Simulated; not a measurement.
## Simulated XPS, UPS and emission spectra of MoSi2

What would valence photoemission of MoSi2 look like, and what sets its shape?

Calculated with an electronic-structure code; DFT, PBE, plane-wave PAW, default files, scalar-relativistic, in the first sound run; inputs show where later runs differ.

Report form: the programs' logs are mostly left out.

The database entry behind the starting cell is an old determination (1927), so it need not match the best structure at ambient conditions.

## 1. Starting point

Symmetry: I4/mmm, No. 139, tetragonal system. The conventional cell has a = 3.200 Å, b = 3.200 Å, c = 7.861 Å, α = 90.00°, β = 90.00°, γ = 90.00°. Nearest to Mo lie 10 Si at 2.62 Å. Si has 5 Si at 2.61 to 2.63 Å and 5 Mo at 2.62 Å nearest. Farther neighbours are not listed.

## 2. The base run

The base run gives the projected DOS, from which the spectra are built. The DOS is taken on a denser mesh than the density.

input.yaml

```yaml
crystal:
  lattice:
    - [-1.6, 1.6, 3.9305]
    - [1.6, -1.6, 3.9305]
    - [1.6, 1.6, -3.9305]
  atoms:
    - { symbol: Mo, position: [0.0, 0.0, 0.0] }
    - { symbol: Si, position: [0.667, 0.667, 0.0] }
    - { symbol: Si, position: [0.333, 0.333, 0.0] }
kpoints:
  mp_grid: { grid: [16, 16, 16] }
  band_path:
    path:
      - [[0.0, 0.0, 0.0], [0.0, 0.0, 0.5], [0.25, 0.25, 0.25], [0.0, 0.5, 0.0], [0.0, 0.0, 0.0], [0.5, 0.5, -0.5], [0.291427, 0.708573, -0.291427]]
      - [[-0.291427, 0.291427, 0.291427], [0.0, 0.0, 0.0]]
      - [[0.0, 0.0, 0.5], [-0.082854, 0.082854, 0.5]]
      - [[0.5, 0.5, -0.082854], [0.5, 0.5, -0.5]]
    npoints: 10
scf:
  occupations: { method: fermi_dirac, width: 0.05 }
  n_extra_bands: 10
hamiltonian:
  xc: pbe
  pseudopotentials: { kind: paw }
output:
  forces: true
  stress: true
  dos:
    projected: true
    de: 0.05
    e_range: [-36, 12]
    nscf_kmesh: { grid: [28, 28, 28] }
  fatbands: true
  write_density: true
  write_potential: true
  elf: true
  volumetric_format: npy
```

Run with:

```bash
$ dft run input.yaml --threads 2 --pin off --max-ram 4096MiB --backend cpu --events-out ev --progress --plain --runs-dir out
```

Elapsed: 30 s, on 2 threads of Arm Neoverse V2, shared host; peak memory 0.95 GiB; 59 s of CPU time.

Numbers from this step:

| Quantity | Value |
| --- | --- |
| free energy | -6229.1179 eV |
| energy at zero smearing | -6229.1167 eV |
| smearing term TS | 0.002315 eV |
| Fermi energy | 15.98 eV |
| symmetry operations | 16 |
| pressure | 2.236 GPa |
| zero of energy | Fermi level |
| share of occupied states in no projected shell | 0.0104 of the occupied states in the window |
| DOS at the Fermi level | 0.2584 states/eV/cell |

The electronic bands at the labelled points (eV, zero at the Fermi level; # counts the bands kept):

```
     point     #4     #5     #6     #7     #8    #9   #10   #11
         Γ  -3.01  -2.65  -2.65   0.42   3.08  3.12  3.64  3.64
   halfway  -5.22  -2.68  -2.39  -1.71   2.83  3.33  3.59  3.73
         X  -5.27  -4.49  -3.06  -1.13   2.33  2.72  3.02  3.25
   halfway  -5.90  -3.57  -2.73  -1.41   1.21  2.33  3.47  3.96
         P  -6.25  -2.78  -2.05  -2.05   0.23  2.33  4.00  4.00
   halfway  -3.75  -3.16  -1.89  -1.81   0.39  2.18  3.32  4.00
         N  -4.47  -2.61  -2.50  -0.51   2.27  3.03  4.03  4.26
   halfway  -3.35  -2.20  -2.03  -1.23   1.57  2.21  4.10  4.34
         Γ  -3.01  -2.65  -2.65   0.42   3.08  3.12  3.64  3.64
   halfway  -2.22  -2.10  -2.10   0.48   1.70  1.70  1.97  4.23
         M  -2.28  -0.58  -0.58  -0.52  -0.52  0.55  4.62  5.16
   halfway  -2.58  -1.56  -1.40  -0.41   0.05  1.62  4.52  5.63
         S  -2.78  -2.41  -2.32  -0.42   1.51  3.08  3.56  4.52
jump to S0  -2.78  -2.41  -2.32  -0.42   1.51  3.08  3.56  4.52
   halfway  -3.43  -2.34  -1.85  -1.66   1.70  2.20  3.89  4.65
         Γ  -3.01  -2.65  -2.65   0.42   3.08  3.12  3.64  3.64
 jump to X  -5.27  -4.49  -3.06  -1.13   2.33  2.72  3.02  3.25
   halfway  -4.78  -4.49  -3.03  -1.31   2.16  2.48  2.68  3.89
         R  -4.50  -3.88  -2.93  -1.71   1.79  1.95  2.58  4.70
 jump to G  -4.50  -3.88  -2.93  -1.71   1.79  1.95  2.58  4.70
   halfway  -4.46  -1.74  -1.68  -0.76   0.03  1.50  3.61  5.86
         M  -2.28  -0.58  -0.58  -0.52  -0.52  0.55  4.62  5.16
```

Of the projections kept (Mo s, Mo d, Si s, Si p, not projected), the largest for each band there; the rest of the weight can lie on other orbitals:

```
point         #4         #5         #6         #7         #8                  #9                 #10                 #11
    Γ  Mo d 0.98  Mo d 0.56  Mo d 0.56  Mo d 0.98  Si p 0.53  not projected 1.00           Si p 0.85           Si p 0.85
    X  Si s 0.85  Si p 0.44  Mo d 0.78  Si p 0.89  Mo d 1.00           Mo d 0.68           Si p 0.77           Mo d 0.60
    P  Si s 0.60  Si p 0.58  Si p 0.58  Si p 0.58  Mo d 0.43           Mo d 1.00  not projected 0.37  not projected 0.37
    N  Si p 0.94  Mo d 0.83  Mo d 0.74  Mo d 0.94  Mo d 0.86           Si p 0.90           Si s 0.44           Si p 0.51
    Γ  Mo d 0.98  Mo d 0.56  Mo d 0.56  Mo d 0.98  Si p 0.53  not projected 1.00           Si p 0.85           Si p 0.85
    M  Mo d 0.74  Mo d 0.91  Mo d 0.91  Si p 0.98  Si p 0.98           Mo d 0.99           Si p 0.67           Si s 0.71
```

The DOS has structure finer than the step of the table below, so its rows give means over 2.5 eV, whole bins alone (the curve runs from -36.0 to 9.32 eV). Peaks (eV: height): total -34.88: 31.1, -2.17: 4.69; Mo 4d -2.17: 2.66, 2.23: 1.78; Si 3p -34.88: 0.559, -6.08: 0.941, -2.17: 1.72, 7.22: 0.800; Si 3s -9.07: 0.548, -8.57: 0.501, 2.23: 0.468, 3.42: 0.310; Mo 5s -3.67: 0.0847, 3.33: 0.249, 4.12: 0.234, 8.53: 0.178.

* holds the states left over by the projection beside any projected weight of its own. The DOS by E, zero at the Fermi level; means over each step; values in states/eV/cell:

```
E (eV)  total    Mo 4d   Si 3p   Si 3s    Mo 5s   Mo 5p*  Mo 4p
 -15.0      0        0       0       0        0        0      0
 -12.5  0.265  0.00668  0.0580   0.137   0.0603  0.00375      0
 -10.0  0.675   0.0990   0.206   0.323   0.0350   0.0127      0
  -7.5  0.677    0.167   0.252   0.229   0.0190  0.00983      0
  -5.0   1.09    0.326   0.597   0.105   0.0376   0.0204      0
  -2.5   2.52     1.38   0.903   0.127   0.0312   0.0743      0
   0.0  0.718    0.488   0.153  0.0507  0.00303   0.0225      0
   2.5   1.91    0.886   0.512   0.278   0.0833    0.149      0
   5.0   1.77    0.364   0.709   0.186    0.136    0.378      0
   7.5   1.48    0.150   0.645  0.0790   0.0914    0.513      0
```

Sums over each group's atoms; a table of it gives point samples, which can step over narrow peaks. Table of DOS of the group by E, zero at the Fermi level; values in states/eV:

```
E (eV)  Mo1: Mo 4d  Si2: Si 3p  Si2: Si 3s  Mo1: Mo 5s  Mo1: Mo 4p
   -14           0           0           0           0           0
   -12     0.00871      0.0863       0.189      0.0774           0
   -10      0.0731       0.195       0.283      0.0280           0
    -8       0.184       0.251       0.296      0.0159           0
    -6       0.324       0.869      0.0615      0.0482           0
    -4       0.501       0.489       0.161      0.0552           0
    -2        1.92        1.54       0.108      0.0172           0
     0       0.176      0.0759     0.00254      3.9e-4           0
     2        1.55       0.527       0.311      0.0289           0
     4       0.575       0.646       0.240       0.206           0
     6       0.248       0.743       0.127      0.0854           0
     8       0.108       0.556      0.0559      0.0904           0
```

Simulated valence spectra by photon energy, shown to 13 eV, since a deeper line would dwarf them at some energies; the 100 % can be that line's tail at the edge; this run's widths, added to any smearing of the DOS itself: Gaussian 0.2 eV, Lorentzian 0.05 eV plus 0.03 an eV of depth. Table of intensity by binding energy, zero at the Fermi level; values in % of the maximum within 13 eV:

```
binding energy (eV)  21.2 eV  60 eV  100 eV  1486.7 eV  5950 eV
                 -1    0.438  0.493   0.528      0.600     1.03
                  0     4.89   4.52    3.26       4.85     4.83
                  1     31.6   27.5    15.2       30.5     29.0
                  2     79.3   82.3    91.2       79.6     78.4
                  3     49.2   50.4    52.9       52.1     61.4
                  4     22.5   27.4    40.9       27.4     41.3
                  5     13.2   20.5    41.3       17.4     27.0
                  6     13.6   22.5    48.6       17.0     24.4
                  7     7.17   11.7    23.7       12.0     24.3
                  8     8.59   16.1    35.7       17.8     41.6
                  9     9.42   19.1    44.2       22.2     56.2
                 10     4.29   11.9    32.0       13.7     38.9
                 11     2.01   9.25    27.3       11.0     35.0
                 12        -   6.07    18.9       7.98     28.8
```

Maxima picked by a test of local sharpness, so broad peaks and shoulders can be missing; peaks within 0.45 eV of a curve's cut are left out. Valence peaks, by row:

```
photon energy (eV)  binding energy (eV)  height (% of the maximum within 13 eV)  main shell  its share (%)
              21.2                 9.05                                   9.549       Mo 4d          85.22
              21.2                  8.4                                   9.073       Mo 4d          85.04
              21.2                 5.95                                   13.77       Mo 4d          89.54
              21.2                 5.15                                   14.25       Mo 4d          90.44
              21.2                 2.25                                     100       Mo 4d          97.06
              21.2                 0.65                                   35.41       Mo 4d          99.23
                60                 34.9                                   140.1       Mo 4p           99.1
                60                 9.05                                    19.3       Si 3s          47.09
                60                  8.5                                   18.73       Si 3s          45.06
                60                  5.9                                   22.93       Si 3p          51.72
                60                  5.2                                   22.55       Si 3p          45.51
                60                  3.6                                   36.62       Mo 4d          65.36
                60                 2.25                                     100       Mo 4d           73.8
                60                 0.65                                   28.93       Mo 4d          92.35
               100                 34.9                                   69.32       Mo 4p           93.9
               100                 9.05                                   44.67       Si 3s          66.34
               100                 8.55                                   44.35       Si 3s          62.33
               100                  5.9                                   50.03       Si 3p          87.83
               100                  5.2                                   46.65       Si 3p           81.5
               100                  3.7                                    47.6       Si 3p          69.31
               100                  2.2                                     100       Si 3p          85.45
              1487                 34.9                                     529       Mo 4p          99.86
              1487                 9.05                                   22.55       Si 3s          59.78
              1487                  8.5                                    21.2       Si 3s          59.06
              1487                 5.95                                    17.2       Mo 4d           65.6
              1487                 5.15                                   18.44       Mo 4d          63.92
              1487                  3.6                                   37.42       Mo 4d          76.95
              1487                 2.25                                     100       Mo 4d          88.79
              1487                 0.65                                   33.31       Mo 4d          96.48
              5950                 34.9                                    1927       Mo 4p          99.91
              5950                 9.05                                   57.07       Si 3s          80.71
              5950                 8.55                                   53.44       Si 3s          80.39
              5950                    6                                   24.54       Mo 4d          38.19
              5950                  5.1                                   27.81       Si 3s          45.81
              5950                 3.65                                    51.9       Mo 4d          45.85
              5950                  2.3                                     100       Mo 4d          74.08
              5950                 0.65                                   29.85       Mo 4d          90.07
```

The intensity has structure finer than the step of the table below, so its rows give means over 1 eV, whole bins alone (the curve runs from -36.0 to 1.43 eV). Peaks (eV: height): Mo L-beta2 -2.4: 100.0; Si K-beta -5.7: 57.6, -2.3: 99.8; Si K-beta, E along x -5.7: 56.1, -2.2: 101; Si K-beta, E along y -5.7: 56.1, -2.2: 101; Si K-beta, E along z -5.5: 61.7, -2.4: 101.

Shapes are the site's partial DOS without matrix elements, which overweights lines from ligand s bands. The intensity by emission energy less the core level's binding energy, zero at the Fermi level; means over each step; values in % of the unpolarised maximum:

```
emission energy less the core level's binding energy (eV)  Mo L-beta2  Si K-beta  Si K-beta, E along x  Si K-beta, E along y  Si K-beta, E along z  Si L2,3
                                                      -35       0.271       3.48                  3.19                  3.19                  4.06     2.19
                                                      -34       0.257       1.91                  1.76                  1.76                  2.20    0.903
                                                      -33       0.232      0.670                 0.620                 0.620                 0.770    0.264
                                                      -32       0.227      0.342                 0.318                 0.318                 0.389    0.142
                                                      -31       0.234      0.227                 0.213                 0.213                 0.255    0.104
                                                      -30       0.247      0.178                 0.169                 0.169                 0.197   0.0902
                                                      -29       0.264      0.155                 0.148                 0.148                 0.170   0.0860
                                                      -28       0.285      0.146                 0.140                 0.140                 0.157   0.0870
                                                      -27       0.309      0.144                 0.139                 0.139                 0.154   0.0915
                                                      -26       0.337      0.147                 0.142                 0.142                 0.156   0.0990
                                                      -25       0.370      0.154                 0.150                 0.150                 0.163    0.109
                                                      -24       0.408      0.166                 0.162                 0.162                 0.174    0.123
                                                      -23       0.453      0.182                 0.177                 0.177                 0.190    0.141
                                                      -22       0.506      0.202                 0.198                 0.198                 0.211    0.165
                                                      -21       0.570      0.229                 0.224                 0.224                 0.238    0.196
                                                      -20       0.648      0.264                 0.259                 0.259                 0.273    0.238
                                                      -19       0.744      0.310                 0.305                 0.305                 0.319    0.297
                                                      -18       0.865      0.372                 0.367                 0.367                 0.382    0.384
                                                      -17        1.02      0.462                 0.457                 0.457                 0.471    0.521
                                                      -16        1.23      0.599                 0.595                 0.595                 0.607    0.765
                                                      -15        1.53      0.840                 0.839                 0.839                 0.842     1.30
                                                      -14        1.99       1.42                  1.43                  1.43                  1.41     3.84
                                                      -13        2.78       3.56                  3.61                  3.61                  3.47     20.8
                                                      -12        4.21       8.48                  8.72                  8.72                  7.99     45.5
                                                      -11        6.66       13.8                  15.1                  15.1                  11.0     61.8
                                                      -10        10.4       18.0                  19.6                  19.6                  14.7     73.4
                                                       -9        14.9       22.3                  19.9                  19.9                  27.2     96.1
                                                       -8        17.8       23.3                  19.2                  19.2                  31.5     74.0
                                                       -7        21.0       26.6                  23.7                  23.7                  32.4     37.9
                                                       -6        27.2       50.9                  49.2                  49.2                  54.2     19.2
                                                       -5        36.6       48.8                  46.7                  46.7                  53.1     26.7
                                                       -4        56.1       46.3                  46.9                  46.9                  45.3     37.7
                                                       -3        86.7       69.2                  67.4                  67.4                  73.0     38.6
                                                       -2        93.8       86.2                  88.0                  88.0                  82.5     27.6
                                                       -1        64.8       29.7                  30.9                  30.9                  27.1     7.85
                                                        0        34.4       8.28                  8.96                  8.96                  6.55    0.939
```

Window up to 9.3 eV. Shell moments, by row:

```
element  shell  occupied states an atom  centre of occupied part (eV)  rms width of occupied part (eV)  centre up to the window's top (eV)  rms width up to the window's top (eV)
     Mo     5s                   0.4641                        -8.547                             4.58                              0.5545                                  7.436
     Mo     4p                    5.863                        -34.89                          0.07506                              -34.89                                0.07506
     Mo    5p*                   0.3291                        -4.039                            3.006                               5.371                                  3.791
     Mo     4d                    5.709                        -3.303                            2.478                               -0.58                                   3.98
     Si     3s                    1.169                        -8.289                            3.907                              -3.569                                  6.774
     Si     3p                    2.649                          -5.4                            5.108                             -0.1264                                  6.638
```

(Continued in part 2 of 3.)

[Logs are printed without paths, hosts, clocks, repeated set-up lines and the standing remarks that a program may print on its own settings, such as how far it seeks lower states.]

[Hosts, paths, dates, database ids (printed as entryN), source tags and the programs' standing remarks are cut or masked in the printed files.]

[Maps of the electrostatic potential energy from the program leave out the sawtooth potential of an applied field or a dipole correction, so their vacuum need not be flat; work functions include it.]

[Peak lists hold at most the 14 tallest peaks of each spectrum; further lines can be left out.]
